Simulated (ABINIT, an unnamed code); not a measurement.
# MgTe (F-43m): one start, several treatments of the self-energy, part 2 of 2

Aim: compare treatments of exchange, screening and correlation for the gap of MgTe (F-43m).

ABINIT 10.8.3; LDA and many-body steps on it, plane waves. Known limits of the many-body steps: not at the basis limit; exchange with frozen shells missing; no spin-orbit coupling.

So far. Step 5 (G0W0, von der Linden-Horsch plasmon pole): Against G0W0 in ABINIT (4×4×4 mesh, 57 bands, screening to 114.3 eV, Godby-Needs plasmon pole), the gap moves by +0.108 eV. Step 6 (G0W0, Hybertsen-Louie plasmon pole): Against G0W0 in ABINIT (4×4×4 mesh, 57 bands, screening to 114.3 eV, Godby-Needs plasmon pole), the gap moves by +0.044 eV.

### Step 7. One-shot COHSEX

This step: one-shot COHSEX on LDA, plane waves, norm-conserving pseudopotentials.

The input, run.abi:

```
acell 3*1.0 Angstrom
rprim 
  -0.000000000000 3.231998823900 3.231998823900
  3.231998823900 -0.000000000000 3.231998823900
  3.231998823900 3.231998823900 -0.000000000000
ntypat 2
znucl 12 52
natom 2
typat 1 2
xred 
  0.000000000000 0.000000000000 0.000000000000
  0.750000000000 0.750000000000 0.750000000000
pp_dirpath "pseudos"
pseudos "Mg.upf, Te.upf"
ecut 38
ngkpt 4 4 4
nshiftk 1
shiftk 0 0 0
kptopt 1
chksymbreak 0
istwfk *1
occopt 1
irdwfk 1
optdriver 4
nband 57
gwcalctyp 7
ecutsigx 38
symsigma 1
nkptgw 1
kptgw 
  0.0000000000 0.0000000000 0.0000000000
bdgw 
  11 17
ecuteps 4.2
irdscr 1
indata_prefix "in"
outdata_prefix "out"
tmpdata_prefix "tmp"
```

Started as:

```bash
> OMP_NUM_THREADS=1 mpirun -n 4 abinit run.abi > log
```

Numbers of over 12 decimals in the logs are rounded to 6 here.

Output:

```text
.Version 10.8.3 of ABINIT. v10.8.2 released Aug 2026.

 Symmetries : space group F-4 3 m (#216); Bravais cF (face-center cubic)
[... echo of the input left out ...]
== DATASET  1 ==================================================================
-   mpi_nproc: 4, omp_nthreads: 1 (-1 if OMP is not activated)

--- !DatasetInfo
iteration_state: {dtset: 1, }
dimensions: {natom: 2, nkpt: 8, mband: 57, nsppol: 1, nspinor: 1, nspden: 1, mpw: 5120, }
cutoff_energies: {ecut:  38.0, pawecutdg:  -1.0, }
[...]
15   6.878  -9.214  -4.419  -4.902   1.000   0.000  -9.321  -0.108   6.770
       16   6.878  -9.214  -4.419  -4.902   1.000   0.000  -9.321  -0.108   6.770
       17   6.878  -9.214  -4.419  -4.902   1.000   0.000  -9.321  -0.108   6.770

== END DATASET(S) ==============================================================
================================================================================

 -outvars: echo values of variables after computation  --------
           etotal      0.0000000000E+00
            nband          57
             nkpt           8
          spgroup         216
 [... the other variables as echoed above ...]

 Calculation completed.
```

This step gave:

| Item | Value |
| --- | --- |
| quasiparticle gap on the points computed | 4.384 eV |
| starting gap on the mesh | 2.177 eV |
| k of the valence top | 0, 0, 0 |
| k of the conduction bottom | 0, 0, 0 |
| least direct quasiparticle gap on the computed points | 4.384 eV |

Against G0W0 in ABINIT (4×4×4 mesh, 57 bands, screening to 114.3 eV, Godby-Needs plasmon pole), the gap moves by +0.642 eV.

### Step 8. One-shot Hartree-Fock

This step: one-shot Hartree-Fock on LDA, plane waves, norm-conserving pseudopotentials.

run.abi, as its differences from that of step 7:

```diff
@@ -24,4 +24,4 @@
 optdriver 4
-nband 57
-gwcalctyp 7
+nband 17
+gwcalctyp 5
 ecutsigx 38
@@ -33,4 +33,3 @@
   11 17
-ecuteps 4.2
-irdscr 1
+ixc_sigma 40
 indata_prefix "in"
```

Output:

```text
.Version 10.8.3 of ABINIT. v10.8.2 released Aug 2026.

 Symmetries : space group F-4 3 m (#216); Bravais cF (face-center cubic)
[... echo of the input left out ...]
== DATASET  1 ==================================================================
-   mpi_nproc: 4, omp_nthreads: 1 (-1 if OMP is not activated)

--- !DatasetInfo
iteration_state: {dtset: 1, }
dimensions: {natom: 2, nkpt: 8, mband: 17, nsppol: 1, nspinor: 1, nspden: 1, mpw: 5120, }
cutoff_energies: {ecut:  38.0, pawecutdg:  -1.0, }
[...]
15   6.878  -9.214  -4.419   0.000   1.000   0.000  -4.419   4.794  11.672
       16   6.878  -9.214  -4.419   0.000   1.000   0.000  -4.419   4.794  11.672
       17   6.878  -9.214  -4.419   0.000   1.000   0.000  -4.419   4.794  11.672

== END DATASET(S) ==============================================================
================================================================================

 -outvars: echo values of variables after computation  --------
           etotal      0.0000000000E+00
            nband          17
             nkpt           8
          spgroup         216
 [... the other variables as echoed above ...]

 Calculation completed.
```

This step gave:

- quasiparticle gap on the points computed: 8.995 eV
- starting gap on the mesh: 2.177 eV
- k of the valence top: 0, 0, 0
- k of the conduction bottom: 0, 0, 0
- least direct quasiparticle gap on the computed points: 8.995 eV

Against G0W0 in ABINIT (4×4×4 mesh, 57 bands, screening to 114.3 eV, Godby-Needs plasmon pole), the gap moves by +5.253 eV.

### Step 9. Screening, 4×4×4 mesh, 57 bands, screening to 114.3 eV

This step: RPA screening on LDA, plane waves, norm-conserving pseudopotentials.

run.abi, as its differences from that of step 8:

```diff
@@ -23,13 +23,14 @@
 irdwfk 1
-optdriver 4
-nband 17
-gwcalctyp 5
-ecutsigx 38
-symsigma 1
-nkptgw 1
-kptgw 
-  0.0000000000 0.0000000000 0.0000000000
-bdgw 
-  11 17
-ixc_sigma 40
+optdriver 3
+nband 57
+ecuteps 4.2
+inclvkb 2
+awtr 1
+symchi 1
+gwcalctyp 2
+nfreqre 16
+freqremax 40 eV
+nfreqim 8
+spmeth 1
+nomegasf 120
 indata_prefix "in"
```

Output:

```text
.Version 10.8.3 of ABINIT. v10.8.2 released Aug 2026.

 Symmetries : space group F-4 3 m (#216); Bravais cF (face-center cubic)
[... echo of the input left out ...]
== DATASET  1 ==================================================================
-   mpi_nproc: 4, omp_nthreads: 1 (-1 if OMP is not activated)

--- !DatasetInfo
iteration_state: {dtset: 1, }
dimensions: {natom: 2, nkpt: 8, mband: 57, nsppol: 1, nspinor: 1, nspden: 1, mpw: 5120, }
cutoff_energies: {ecut:  38.0, pawecutdg:  -1.0, }
electrons: {nelect:   2.60000000E+01, charge:   0.00000000E+00, occopt:   1.00000000E+00, tsmear:   1.00000000E-02, }

 SCREENING: Calculation of the susceptibility and dielectric matrices

 Based on a program developped by R.W. Godby, V. Olevano, G. Onida, and L. Reining.
 Incorporated in ABINIT by V. Olevano, G.-M. Rignanese, and M. Torrent.
.Using double precision arithmetic ; gwpc =  8

[... cell and pseudopotentials left out ...]
--------------------------------------------------------------------------------

 ==== K-mesh for the wavefunctions ====
 Number of points in the irreducible wedge :     8
[... list of points left out ...]
 Together with 24 symmetry operations and time-reversal symmetry
 yields    64 points in the full Brillouin Zone.

 ==== Q-mesh for the screening function ====
 Number of points in the irreducible wedge :     8
[... list of points left out ...]
 Together with 24 symmetry operations and time-reversal symmetry
 yields    64 points in the full Brillouin Zone.

 setmesh: FFT mesh size selected  =    32x   32x   32
          total number of points  =        32768

 vcoul_init : cutoff-mode = AUXILIARY_FUNCTION
 q-points for optical limit:   1
     1)      0.000010    0.000020    0.000030

- screening: taking advantage of time-reversal symmetry
- Maximum band index for partially occupied states nbvw = 13
- Remaining bands to be divided among processors   nbcw = 44
- Number of bands treated by each node ~11

 Number of electrons calculated from density =   26.0000; Expected =   26.0000
 average of density, n =  0.057060
 r_s =    1.6114
 omega_plasma =   23.0421 [eV]

 calculating chi0 at frequencies [eV] :
  1    0.000000E+00    0.000000E+00
  2    2.666667E+00    0.000000E+00
  3    5.333333E+00    0.000000E+00
[...]
23    0.000000E+00    5.868424E+01
 24    0.000000E+00    8.262804E+01

--------------------------------------------------------------------------------
  q-point number  1        q = ( 0.000000, 0.000000, 0.000000) [r.l.u.]
--------------------------------------------------------------------------------
[... chi0 elements left out ...]
  [... further frequencies ...]

 No. of calculated frequencies >  15, stop printing
 For q-point:  0.000010 0.000020 0.000030
  dielectric constant =   6.8396
  dielectric constant without local fields =   8.0074

  Average fulfillment of the sum rule on Im[epsilon] for q-point    1 :     41.02  [%]
[... wings left out ...]
  q-point number  2        q = ( 0.250000, 0.000000, 0.000000) [r.l.u.]
--------------------------------------------------------------------------------
[... chi0 elements left out ...]
  [... further frequencies ...]

 No. of calculated frequencies >  15, stop printing
  Average fulfillment of the sum rule on Im[epsilon] for q-point    2 :     52.79  [%]

 [... 6 further q-points ...]
```

Numbers from this step:

- ε∞ with local fields, on this mesh, along the program's q direction: 6.840
- the same without local fields: 8.007
- plasma frequency: 23.04 eV
- plane waves in the screening matrix: 169

### Step 10. G0W0, contour deformation

This step: G0W0 on LDA, plane waves, norm-conserving pseudopotentials.

run.abi, as its differences from that of step 9:

```diff
@@ -23,14 +23,14 @@
 irdwfk 1
-optdriver 3
+optdriver 4
 nband 57
+gwcalctyp 2
+ecutsigx 38
+symsigma 1
+nkptgw 1
+kptgw 
+  0.0000000000 0.0000000000 0.0000000000
+bdgw 
+  11 17
 ecuteps 4.2
-inclvkb 2
-awtr 1
-symchi 1
-gwcalctyp 2
-nfreqre 16
-freqremax 40 eV
-nfreqim 8
-spmeth 1
-nomegasf 120
+irdscr 1
 indata_prefix "in"
```

Output:

```text
.Version 10.8.3 of ABINIT. v10.8.2 released Aug 2026.

 Symmetries : space group F-4 3 m (#216); Bravais cF (face-center cubic)
[... echo of the input left out ...]
== DATASET  1 ==================================================================
-   mpi_nproc: 4, omp_nthreads: 1 (-1 if OMP is not activated)

--- !DatasetInfo
iteration_state: {dtset: 1, }
dimensions: {natom: 2, nkpt: 8, mband: 57, nsppol: 1, nspinor: 1, nspden: 1, mpw: 5120, }
cutoff_energies: {ecut:  38.0, pawecutdg:  -1.0, }
[...]
12   1.467 -12.024 -14.958   1.871   0.769  -0.300 -12.841  -0.817   0.650
[...]
17   6.878  -9.214  -4.419  -3.589   0.772  -0.295  -8.283   0.930   7.808
       17   0.000   0.000   0.000   0.001   0.000   0.000   0.001   0.001   0.001

== END DATASET(S) ==============================================================
================================================================================

 -outvars: echo values of variables after computation  --------
           etotal      0.0000000000E+00
            nband          57
             nkpt           8
          spgroup         216
 [... the other variables as echoed above ...]

 Calculation completed.
```

Numbers from this step:

| Item | Value |
| --- | --- |
| G0W0 gap on the points computed | 3.693 eV |
| starting gap on the mesh | 2.177 eV |
| k of the valence top | 0, 0, 0 |
| k of the conduction bottom | 0, 0, 0 |
| least direct G0W0 gap on the computed points | 3.693 eV |

Against G0W0 in ABINIT (4×4×4 mesh, 57 bands, screening to 114.3 eV, Godby-Needs plasmon pole), the gap moves by −0.049 eV.

### Step 11. Side by side

```
                                     run   mesh  bands  screening cutoff (eV)  DFT gap (eV)  gap on the mesh (eV)  direct (eV)  ε∞ used
          G0W0, Godby-Needs plasmon pole  4×4×4     57                  114.3         2.177                 3.742        3.742     6.70
G0W0, von der Linden-Horsch plasmon pole  4×4×4     57                  114.3         2.177                 3.850        3.850     6.70
      G0W0, Hybertsen-Louie plasmon pole  4×4×4     57                  114.3         2.177                 3.786        3.786     6.70
                         one-shot COHSEX  4×4×4     57                  114.3         2.177                 4.384        4.384     6.70
                   one-shot Hartree-Fock  4×4×4      -                      -         2.177                 8.995        8.995        -
               G0W0, contour deformation  4×4×4     57                  114.3         2.177                 3.693        3.693     6.84
```

### Step 12. Results

```json
{"G0W0, Godby-Needs plasmon pole": "3.742 eV", "G0W0, von der Linden-Horsch plasmon pole": "3.850 eV", "G0W0, Hybertsen-Louie plasmon pole": "3.786 eV", "one-shot COHSEX": "4.384 eV", "one-shot Hartree-Fock": "8.995 eV", "G0W0, contour deformation": "3.693 eV", "known limits": "not at the basis limit; exchange with frozen shells missing; no spin-orbit coupling"}
```

In words: G0W0, von der Linden-Horsch plasmon pole: +0.108 eV against G0W0, Godby-Needs plasmon pole. G0W0, Hybertsen-Louie plasmon pole: +0.044 eV against G0W0, Godby-Needs plasmon pole. One-shot COHSEX: +0.642 eV against G0W0, Godby-Needs plasmon pole. One-shot Hartree-Fock: +5.253 eV against G0W0, Godby-Needs plasmon pole. G0W0, contour deformation: −0.049 eV against G0W0, Godby-Needs plasmon pole. Bare exchange alone opens the gap to 8.99 eV; against G0W0, correlation takes back 5.25 eV. Static COHSEX lies above G0W0: it lacks the factor Z and overstates the Coulomb hole of the filled states. Bands and cutoff are finite, so the gap is not at the basis limit. The miss can reach some tenths of an eV and take either sign; the mesh is an error of its own. In the G0W0 runs levels were corrected at 1 k point alone, so a gap called «on the mesh» is the least over those, and an edge elsewhere would be missed. The norm-conserving file of at least one element keeps a d shell over frozen s and p shells of the same row. Exchange with those shells is missing from the self-energy, an error of 0.3 to 0.9 eV in cases checked, whose sign depends on which edge lies on those atoms. The many-body steps are scalar-relativistic: spin-orbit coupling is not in them.

[Paths, hosts, dates, memory and timing lines, banners, echoed tables and standing remarks are left out of the program output.]

[Logs are printed without paths, hosts, clocks, repeated set-up lines and the standing remarks that a program may print on its own settings, such as how far it seeks lower states.]

[Runs of the session that timed out or met a known fault of the program may be left out.]

[Hosts, paths, dates, database ids (printed as entryN), source tags and the programs' standing remarks are cut or masked in the printed files.]

[G0W0 gaps are taken among the corrected bands and points alone; a level outside them can change the order at an edge.]

[Where the unnamed code stands beside ABINIT at settings called matched, ABINIT's density can come from a denser mesh and the files from another edition; pairs whose starting gaps differed by over 0.03 eV were left out, so agreement reads better than it is.]
